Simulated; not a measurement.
# From LDA to G0W0: Sr2GaSbO6 (I4/m)

Wanted: the gap of Sr2GaSbO6 (I4/m) with a many-body correction, and the time that it takes.

Program: an electronic-structure code. Level of theory: LDA, then G0W0 on it, plane waves, PAW. Results are calculated unless marked as measured.

This is a report of a sequence of runs, with most program output left out.

In doubt: masses and optical values from hybrid runs of this build are listed as unsure (in some of the runs), which bears on the screening that GW takes from such a start.

### 1. Set-up

It takes space group I4/m (No. 87, tetragonal). The conventional cell has a = 5.595 Å, b = 5.595 Å, c = 8.106 Å, α = 90.00°, β = 90.00°, γ = 90.00°. Nearest to Sr lie 12 O at 2.61 to 3.07 Å. Ga has 6 O at 2.00 to 2.04 Å nearest. Sb has 6 O at 2.01 Å nearest. O has 1 Ga at 2.00 Å and 1 Sb at 2.01 Å and 4 Sr at 2.61 to 3.07 Å nearest. O has 1 Sb at 2.01 Å and 1 Ga at 2.04 Å and 4 Sr at 2.80 Å nearest. Farther neighbours and most contacts between anions are not listed.

The cell and positions are those that the Materials Project relaxed with its own functionals (PBE, PBE+U or r2SCAN), kept fixed. At the settings of the band run the largest force is still 0.06 eV/Å. Spin-orbit coupling is left out unless a step names it.

The logs state that the PAW files were generated under PBE.

### 2. The LDA band structure

Levels along a band path and on the mesh show where this functional puts the band edges.

This step: DFT, LDA, plane waves, PAW; PAW set soft_1.

Input file input.yaml:

```yaml
crystal:
  lattice:
    - [-2.797294, 2.797294, 4.052986]
    - [2.797294, -2.797294, 4.052986]
    - [2.797294, 2.797294, -4.052986]
  atoms:
    - { symbol: Sr, position: [0.75, 0.25, 0.5] }
    - { symbol: Sr, position: [0.25, 0.75, 0.5] }
    - { symbol: Ga, position: [0.0, 0.0, 0.0] }
    - { symbol: Sb, position: [0.5, 0.5, 0.0] }
    - { symbol: O, position: [0.791948, 0.708613, 0.500561] }
    - { symbol: O, position: [0.291387, 0.791948, 0.083335] }
    - { symbol: O, position: [0.708613, 0.208052, 0.916665] }
    - { symbol: O, position: [0.208052, 0.291387, 0.499439] }
    - { symbol: O, position: [0.747908, 0.747908, 0.0] }
    - { symbol: O, position: [0.252092, 0.252092, 0.0] }
kpoints:
  mp_grid: { grid: [6, 6, 6] }
  band_path:
    path:
      - [[0.0, 0.0, 0.0], [0.0, 0.0, 0.5], [0.25, 0.25, 0.25], [0.0, 0.5, 0.0], [0.0, 0.0, 0.0], [0.5, 0.5, -0.5], [0.36908746, 0.63091254, -0.36908746]]
      - [[-0.36908746, 0.36908746, 0.36908746], [0.0, 0.0, 0.0]]
      - [[0.0, 0.0, 0.5], [-0.23817492, 0.23817492, 0.5]]
      - [[0.5, 0.5, -0.23817492], [0.5, 0.5, -0.5]]
    npoints: 10
hamiltonian:
  xc: lda
  pseudopotentials: { kind: paw, paw: { folder: soft_1 }, xc_functional: pbe }
scf:
  occupations: { method: fermi_dirac, width: 0.02 }
  n_extra_bands: 7
output:
  eigenvalues: true
  forces: true
  stress: true
  write_density: true
  write_potential: true
  elf: true
  volumetric_format: npy
```

Started as:

```console
$ dft run input.yaml --threads 2 --pin off --max-ram 92160MiB --backend cuda --events-out ev --progress --plain --runs-dir out --devices 1 --max-vram 13GiB
```

Wall time 11 s (1 × NVIDIA H100 80GB HBM3 (shared by 6 runs) with 2 threads of AMD EPYC 7R13 (Zen 3), shared host); peak memory 1 GiB.

This step gave:

- pressure: -10.81 GPa
- filled bands: 42
- gap: 1.206 eV
- valence top at: k = (0.000, 0.000, 0.167)
- conduction bottom at: Γ
- least direct gap: 1.209 eV

Over mesh and path the gap is 1.206 eV, from k = (0.000, 0.000, 0.167) to k = Γ. The least direct gap found is 1.209 eV, at k = Γ. The pressure in this cell is -11 GPa; the cell is kept.

The electronic bands at the labelled points (eV, zero at the top of the highest nominally filled band):

| point | band 39 | band 40 | band 41 | band 42 | band 43 | band 44 | band 45 | band 46 |
| --- | --- | --- | --- | --- | --- | --- | --- | --- |
| Γ | -0.61 | -0.61 | 0.00 | 0.00 | 1.21 | 5.41 | 5.65 | 5.78 |
| halfway | -0.78 | -0.63 | -0.58 | 0.00 | 2.59 | 6.23 | 6.48 | 6.51 |
| X | -1.11 | -1.08 | -0.84 | -0.02 | 4.32 | 7.14 | 7.14 | 7.36 |
| halfway | -1.09 | -0.91 | -0.87 | -0.15 | 4.43 | 6.39 | 7.28 | 7.75 |
| P | -1.06 | -0.90 | -0.48 | -0.48 | 4.57 | 5.93 | 7.56 | 7.56 |
| halfway | -0.88 | -0.83 | -0.43 | -0.40 | 4.16 | 5.29 | 7.31 | 7.38 |
| N | -0.58 | -0.56 | -0.49 | -0.39 | 3.78 | 4.77 | 7.06 | 7.17 |
| halfway | -0.63 | -0.52 | -0.29 | -0.18 | 2.26 | 5.73 | 6.02 | 6.49 |
| Γ | -0.61 | -0.61 | 0.00 | 0.00 | 1.21 | 5.41 | 5.65 | 5.78 |
| halfway | -0.77 | -0.50 | -0.50 | -0.29 | 2.72 | 6.07 | 6.35 | 6.51 |
| M | -1.05 | -0.83 | -0.83 | -0.04 | 4.50 | 6.84 | 6.93 | 7.12 |
| halfway | -0.99 | -0.90 | -0.81 | -0.09 | 4.55 | 6.64 | 6.92 | 7.03 |
| S | -1.00 | -0.77 | -0.73 | -0.21 | 4.58 | 5.92 | 7.14 | 7.18 |
| jump to S0 | -1.00 | -0.77 | -0.73 | -0.21 | 4.58 | 5.92 | 7.14 | 7.18 |
| halfway | -0.60 | -0.51 | -0.47 | -0.16 | 2.63 | 5.99 | 6.45 | 6.51 |
| Γ | -0.61 | -0.61 | 0.00 | 0.00 | 1.21 | 5.41 | 5.65 | 5.78 |
| jump to X | -1.11 | -1.08 | -0.84 | -0.02 | 4.32 | 7.14 | 7.14 | 7.36 |
| halfway | -1.08 | -1.04 | -0.81 | -0.12 | 4.44 | 6.45 | 7.44 | 7.46 |
| R | -1.02 | -0.96 | -0.48 | -0.40 | 4.64 | 6.00 | 7.33 | 7.54 |
| jump to G | -1.02 | -0.96 | -0.48 | -0.40 | 4.64 | 6.00 | 7.33 | 7.54 |
| halfway | -0.89 | -0.87 | -0.83 | -0.15 | 4.59 | 6.43 | 6.98 | 7.14 |
| M | -1.05 | -0.83 | -0.83 | -0.04 | 4.50 | 6.84 | 6.93 | 7.12 |

Valence density in the ac plane of the conventional cell at fractional y = 0.000, with atoms of Sr and Ga and Sb and O within 0.2 Å of it. It is the smooth field of the valence electrons, not physical close to the nuclei.

Values in e/Å³, 21 rows by 15 columns, each cell a mean:
```
19  4  0  0  0  0  0  0  0  0  0  0  0  1 12
 2  1  0  0  0  0  0  0  0  0  0  0  0  0  1
 1  0  0  0  0  0  0  1  1  0  0  0  0  0  0
 2  1  0  0  0  1  2  2  2  1  0  0  0  1  2
 6  3  1  0  0  1  2  2  2  2  1  0  0  1  5
 7  3  1  0  0  1  2  2  2  2  1  0  0  2  5
 2  1  0  0  0  1  2  2  2  1  0  0  0  1  2
 1  1  0  0  0  0  0  1  1  0  0  0  0  0  1
 3  1  0  0  0  0  0  0  0  0  0  0  0  1  2
10  5  1  0  0  0  0  0  0  0  0  0  0  2  8
14  6  1  0  0  0  0  0  0  0  0  0  1  3 11
 6  3  1  0  0  0  0  0  0  0  0  0  0  1  5
 1  1  0  0  0  0  0  0  0  0  0  0  0  0  1
 1  1  0  0  0  0  1  1  1  1  0  0  0  0  1
 4  2  1  0  0  1  2  3  2  1  0  0  0  1  3
 7  3  1  0  0  1  2  2  2  2  1  0  0  2  6
 4  2  0  0  0  1  2  2  2  2  0  0  0  1  3
 1  1  0  0  0  0  1  1  1  1  0  0  0  0  1
 1  0  0  0  0  0  0  0  0  0  0  0  0  0  1
 6  2  0  0  0  0  0  0  0  0  0  0  0  1  4
33  6  1  0  0  0  0  0  0  0  0  0  0  2 20
```
Columns run along a (5.6 Å), rows up along c (8.1 Å), edges of the conventional cell, whose origin can differ from the input's. Atoms in or near the plane, at fractional coordinates: Sr at (0.50, 0.75), Sr at (0.50, 0.25), Ga at (0.00, 0.00), Sb at (0.00, 0.50), O at (0.00, 0.75), O at (0.00, 0.25).

Electrostatic potential energy in the ac plane of the conventional cell at fractional y = 0.000, with atoms of Sr and Ga and Sb and O within 0.2 Å of it. With pseudopotentials it is smooth inside the atoms' cores, unlike the true potential.

Ten even steps from '_' (-110 eV) to '@' (15 eV), each cell a mean:
```
@@@@%%@@@@@@@@@@@@@@@@@@@@@@@@
@@@@@@@@@@@@@@@@@@@@@@@@@@%%@@
@@@@@@@@@@@@@@%%%%@@@@@@@@@@@@
%%@@@@@@@@%%**--==##@@@@@@@@%%
**##@@@@@@##..____++%%@@@@%%**
++##@@@@@@##..____++%%@@@@%%**
##%%@@@@@@%%++--==##@@@@@@@@##
%%@@@@@@@@@@%%%%%%@@@@@@@@@@%%
**##%%@@@@@@@@@@@@@@@@@@@@##**
****##@@@@@@@@@@@@@@@@@@%%****
****##@@@@@@@@@@@@@@@@@@%%****
****%%@@@@@@@@@@@@@@@@@@%%##**
##%%@@@@@@@@@@@@@@@@@@@@@@%%##
%%@@@@@@@@@@%%####%%@@@@@@@@%%
**%%@@@@@@%%--__..**@@@@@@@@**
++##@@@@@@##..____==%%@@@@%%**
**%%@@@@@@%%--__..**@@@@@@@@##
%%@@@@@@@@@@##**##%%@@@@@@@@@@
%%@@@@@@@@@@@@@@@@@@@@@@@@@@%%
@@@@@@@@@@@@@@@@@@@@@@@@@@@@@@
@@@@%%@@@@@@@@@@@@@@@@@@@@@@@@
```
Columns run along a (5.6 Å; values clipped at the 3rd and 97th percentile), rows up along c (8.1 Å), edges of the conventional cell, whose origin can differ from the input's. Atoms in or near the plane, at fractional coordinates: Sr at (0.50, 0.75), Sr at (0.50, 0.25), Ga at (0.00, 0.00), Sb at (0.00, 0.50), O at (0.00, 0.75), O at (0.00, 0.25).

### 3. One-shot GW

G0W0 replaces the xc potential by a self-energy built once from the orbitals of the start. Levels are corrected in the window of bands that the input names, at points of the mesh.

This step: G0W0 on LDA, plane waves, PAW; PAW set soft_1.

input.yaml, the sections that differ from step 2:

```yaml
kpoints:
  mp_grid: { grid: [4, 4, 4] }
scf:
  occupations: { method: fixed }
gw:
  n_empty_bands: 582
  ecut_chi: 160.0
  qp_bands: [v3, c3]
  qp_kpoints: band_edges
  screening: { model: contour_deformation }
# crystal, hamiltonian: as in step 2
# output: removed
```

Elapsed: 44 s, on 1 × NVIDIA H100 80GB HBM3 (shared by 6 runs) with 2 threads; peak memory 2.6 GiB; 71 s of CPU time.

Numbers from this step:

| Quantity | Value |
| --- | --- |
| bands summed | 624 |
| RPA ε∞ on this mesh (eigenvalues) | 4.664, 4.676, 4.676 |
| plane waves in the screening matrix | 577 |
| q-points in the mesh | 64 |
| G0W0 gap over the corrected points | 2.712 eV |
| k of the valence top | -0.5, -0.5, -0.5 |
| k of the conduction bottom | 0, 0, 0 |
| starting gap on the mesh | 1.208 eV |
| Z at the valence top | 0.7390 |
| Z at the conduction bottom | 0.7915 |
| least direct G0W0 gap over the corrected points | 2.716 eV |

Over all 14 irreducible mesh points the G0W0 gap is 2.712 eV, from k = (-0.500, -0.500, -0.500) to k = Γ. The LDA gap of this run on the mesh is 1.208 eV. Other states bound it: the two that bound the G0W0 gap lie 1.243 eV apart in LDA, so state for state the correction is 2.712 − 1.243 = +1.469 eV, while gap against gap it is 2.712 − 1.208 = +1.504 eV. The start of this run differs from the step before in mesh (6×6×6 and 4×4×4). The program marks 5 of the 84 corrected levels as in doubt (Σc rises), neither edge state among them.

Labels follow the order of the start: v1 is the top filled band, c1 the lowest empty one; levels that stay degenerate share a row, the window can cut a multiplet, doubted levels are not marked in this list, bands outside the window were not corrected, and the list may be a part of the corrected levels. The levels before and after the correction (eV, zero at the valence-band top of each column):

|  | conduction bottom | valence top |
| --- | --- | --- |
| Kohn-Sham | 1.21 | 0.00 |
| G0W0 | 2.71 | 0.00 |

|  | level | occupation | energy (eV) |
| --- | --- | --- | --- |
| Kohn-Sham | Γ v3 | 2 | -0.606 |
| Kohn-Sham | Γ v2-v1 | 2 | 0.000 |
| Kohn-Sham | Γ c1 | 0 | 1.208 |
| Kohn-Sham | Γ c2 | 0 | 5.415 |
| Kohn-Sham | Γ c3 | 0 | 5.656 |
| Kohn-Sham | (-0.5 -0.5 -0.5) v3-v2 | 2 | -0.828 |
| Kohn-Sham | (-0.5 -0.5 -0.5) v1 | 2 | -0.035 |
| Kohn-Sham | (-0.5 -0.5 -0.5) c1 | 0 | 4.501 |
| Kohn-Sham | (-0.5 -0.5 -0.5) c2 | 0 | 6.842 |
| Kohn-Sham | (-0.5 -0.5 -0.5) c3 | 0 | 6.930 |
| G0W0 | Γ v3 | 2 | -0.562 |
| G0W0 | Γ v2-v1 | 2 | -0.004 |
| G0W0 | Γ c1 | 0 | 2.712 |
| G0W0 | Γ c2 | 0 | 7.187 |
| G0W0 | Γ c3 | 0 | 7.462 |
| G0W0 | (-0.5 -0.5 -0.5) v3-v2 | 2 | -0.819 |
| G0W0 | (-0.5 -0.5 -0.5) v1 | 2 | 0.000 |
| G0W0 | (-0.5 -0.5 -0.5) c1 | 0 | 6.475 |
| G0W0 | (-0.5 -0.5 -0.5) c2 | 0 | 8.759 |
| G0W0 | (-0.5 -0.5 -0.5) c3 | 0 | 8.819 |

The parts of the quasiparticle energy for the two states that bound the G0W0 gap, in eV on the run's own scale (QP = start + Σx + Σc − Vxc, with Σc at the quasiparticle energy):

| edge | k | band | start | Σx | Σc | Vxc | Z | QP |
| --- | --- | --- | --- | --- | --- | --- | --- | --- |
| valence top | (-0.500, -0.500, -0.500) | 42 | 8.903 | −26.354 | 4.640 | −21.066 | 0.739 | 8.255 |
| conduction bottom | Γ | 43 | 10.145 | −16.843 | −2.356 | −20.020 | 0.791 | 10.967 |

### 4. Spin-orbit coupling

This run has two-component orbitals with spin-orbit coupling.

This step: DFT, LDA with spin-orbit coupling, plane waves, PAW; PAW set soft_1.

input.yaml, as its differences from that of step 3:

```diff
@@ -17,13 +17,27 @@
 kpoints:
-  mp_grid: { grid: [4, 4, 4] }
+  mp_grid: { grid: [6, 6, 6] }
+  band_path:
+    path:
+      - [0.0, 0.0, 0.0]
+      - [0.0, 0.0, 0.5]
+      - [0.25, 0.25, 0.25]
+      - [0.0, 0.5, 0.0]
+      - [0.5, 0.5, -0.5]
+      - [0.36908746, 0.63091254, -0.36908746]
+      - [-0.36908746, 0.36908746, 0.36908746]
+      - [-0.23817492, 0.23817492, 0.5]
+      - [0.0, 0.0, 0.1666666667]
+    npoints: 1
 hamiltonian:
   xc: lda
-  pseudopotentials: { kind: paw, paw: { folder: soft_1 }, xc_functional: pbe }
+  pseudopotentials: { kind: paw_fr, paw: { folder: soft_1 }, xc_functional: pbe }
 scf:
-  occupations: { method: fixed }
-gw:
-  n_empty_bands: 582
-  ecut_chi: 160.0
-  qp_bands: [v3, c3]
-  qp_kpoints: band_edges
-  screening: { model: contour_deformation }
+  occupations: { method: fermi_dirac, width: 0.02 }
+  n_extra_bands: 14
+magnetization:
+  noncollinear: true
+  spin_orbit: true
+output:
+  eigenvalues: true
+  forces: true
+  stress: true
```

Elapsed: 16 s, on 1 × NVIDIA H100 80GB HBM3 (shared by 6 runs) with 2 threads; peak memory 1.1 GiB.

Numbers from this step:

```yaml
pressure: -10.82 GPa
gap: 1.207 eV
valence_top_at: Γ
conduction_bottom_at: Γ
least_direct_gap: 1.207 eV
```

Over mesh and listed points the gap is 1.207 eV, direct, at k = Γ. The pressure in this cell is -11 GPa; the cell is kept. LDA+SOC against LDA: 1.207 − 1.206 = +0.001 eV. Mesh, set of files and cutoff are the same, but the valence top lies at another k point, so this need not be the shift of one pair of states. The spin-orbit run sees mesh and listed points alone, so its gap is an upper bound: the coupling can move an edge off these points, and the change over the zone, its sign included where it is small, is not known.

### 5. The runs together

Each gap is the least one over the points named; times are wall times on shared hosts, not benchmarks. A G0W0 time includes the run's own self-consistent start. Runs with listed points see these and the mesh alone, so an edge that moves elsewhere is missed. Rows marked * are further runs, not shown as steps, whose inputs differ from the G0W0 step on the same start in the columns given; solver thresholds can differ too.

| level | mesh | files, cutoff | bands summed, screening | points | gap (eV) | valence top | conduction bottom | least direct gap (eV) | time |
| --- | --- | --- | --- | --- | --- | --- | --- | --- | --- |
| LDA | 6×6×6 | soft_1 PAW, 420 eV | - | mesh and path | 1.206 | (0.000, 0.000, 0.167) | Γ | 1.209 | 11 s |
| LDA+SOC | 6×6×6 | soft_1 PAW, 420 eV | - | mesh and listed points | 1.207 | Γ | Γ | 1.207 | 16 s |
| G0W0@LDA* | 4×4×4 | soft_1 PAW, 420 eV | 137, 48 eV | all 14 irreducible mesh points | 2.804 | Γ | Γ | 2.804 | 19 s |
| G0W0@LDA* | 4×4×4 | soft_1 PAW, 420 eV | 312, 96 eV | all 14 irreducible mesh points | 2.703 | (-0.500, -0.500, -0.500) | Γ | 2.707 | 41 s |
| G0W0@LDA | 4×4×4 | soft_1 PAW, 420 eV | 624, 160 eV | all 14 irreducible mesh points | 2.712 | (-0.500, -0.500, -0.500) | Γ | 2.716 | 44 s |
| G0W0@LDA* | 2×2×2 | soft_1 PAW, 420 eV | 312, 96 eV | all 4 irreducible mesh points | 2.505 | (-0.500, -0.500, -0.500) | Γ | 2.527 | 15 s |
| G0W0@LDA* | 4×4×4 | soft_1 PAW, 420 eV | 312, 96 eV, plasmon pole | all 14 irreducible mesh points | 2.754 | (-0.500, -0.500, -0.500) | Γ | 2.759 | 57 s |

### 6. Summary of results

* LDA gap over mesh and path: 1.206 eV, from k = (0.000, 0.000, 0.167) to k = Γ
* G0W0@LDA gap over all 14 irreducible mesh points: 2.712 eV, from k = (-0.500, -0.500, -0.500) to k = Γ
* LDA+SOC gap over mesh and listed points: 1.207 eV
* GW settings: 4×4×4 mesh, 582 empty bands, screening to 160 eV, PAW set soft_1 files
* known limits: finite bands, screening cutoff and k mesh; no spin-orbit coupling in G0W0; d shells not analysed

In words: Over all 14 irreducible mesh points the G0W0 gap is 2.712 eV, from k = (-0.500, -0.500, -0.500) to k = Γ. The LDA gap of this run on the mesh is 1.208 eV. Other states bound it: the two that bound the G0W0 gap lie 1.243 eV apart in LDA, so state for state the correction is 2.712 − 1.243 = +1.469 eV, while gap against gap it is 2.712 − 1.208 = +1.504 eV. The valence state moves by 8.255 − 8.903 = −0.648 eV and the conduction state by 10.967 − 10.145 = +0.822 eV, on the run's own scale; how far single levels stand from their limit in bands is not shown. Over mesh and path, LDA puts the valence top at k = (0.000, 0.000, 0.167), where no G0W0 correction was computed. The G0W0 gap over the whole zone is therefore not known from this run; at its settings it can only be equal to or under the 2.712 eV found, and no correction is carried over from another point. For the start itself the gap is 1.206 eV over mesh and path and 1.208 eV on the mesh of the G0W0 run, in runs that differ in mesh (6×6×6 and 4×4×4). From 137 bands and 48 eV to 624 bands and 160 eV the gap moves by 2.712 − 2.804 = −0.092 eV (rung by rung 2.804, 2.703, 2.712 eV); bands and screening cutoff rise together, so their parts are not told apart. The states that bound the gap change along the series, so no limit is drawn and it is not known. With the 2×2×2 mesh in place of the 4×4×4 mesh and all else as in the G0W0@LDA row with 312 bands, the gap differs by 2.505 − 2.703 = −0.198 eV, and that of the start by 1.174 − 1.208 = −0.034 eV. With the plasmon pole model in place of the contour deformation model and all else as in the G0W0@LDA row with 312 bands, the gap differs by 2.754 − 2.703 = +0.051 eV. G0W0 on other starts in this series, not shown as steps and not all at these settings: 3.603 eV on HSE06 (4×4×4, soft_1 PAW, 312 bands, 96 eV) and 3.804 eV on PBE0 (4×4×4, soft_1 PAW, 312 bands, 96 eV). LDA+SOC against LDA: 1.207 − 1.206 = +0.001 eV. Mesh, set of files and cutoff are the same, but the valence top lies at another k point, so this need not be the shift of one pair of states. The spin-orbit run sees mesh and listed points alone, so its gap is an upper bound: the coupling can move an edge off these points, and the change over the zone, its sign included where it is small, is not known. What spin-orbit coupling does to the G0W0 levels was not computed, so no sum with the G0W0 gap is formed. For the G0W0 step: the program marks 5 of the 84 corrected levels as in doubt (Σc rises), neither edge state among them. The G0W0 runs are scalar-relativistic. One-shot GW is known to converge slowly in bands for compounds with shallow d shells. The cell holds Ga; the filling of the d shell and its place against the gap were not analysed here. G0W0@LDA runs of this series with other atomic data on the same mesh, not shown as steps, give 2.700 eV (hard PAW, 1020 eV, 319 bands, screening to 96 eV; the table's row with the same empty bands and screening cutoff has 2.703 eV); where bands and cutoffs differ too, the part of the files is not isolated.

[Paths, hosts, dates, memory and timing lines, banners, echoed tables and standing remarks are left out of the program output.]

[Logs are printed without paths, hosts, clocks, repeated set-up lines and the standing remarks that a program may print on its own settings, such as how far it seeks lower states.]

[Runs of the session that timed out or met a known fault of the program may be left out.]

[Cells called generated may have been cut or substituted from an entry of the Crystallography Open Database or the Materials Project.]

[Hosts, paths, dates, database ids (printed as entryN), source tags and the programs' standing remarks are cut or masked in the printed files.]

[Where an RPA ε∞ is given, it is that of the G0W0 mesh and is not shown converged in it. Names of k-points follow the symmetry that the program found, which can be lower than the space group named. Band edges on a path are those of the sampled points; other points can move an edge, and change direct to indirect where valleys lie close.]

[Hybrid gaps are those of their k-mesh and are not shown converged in it.]
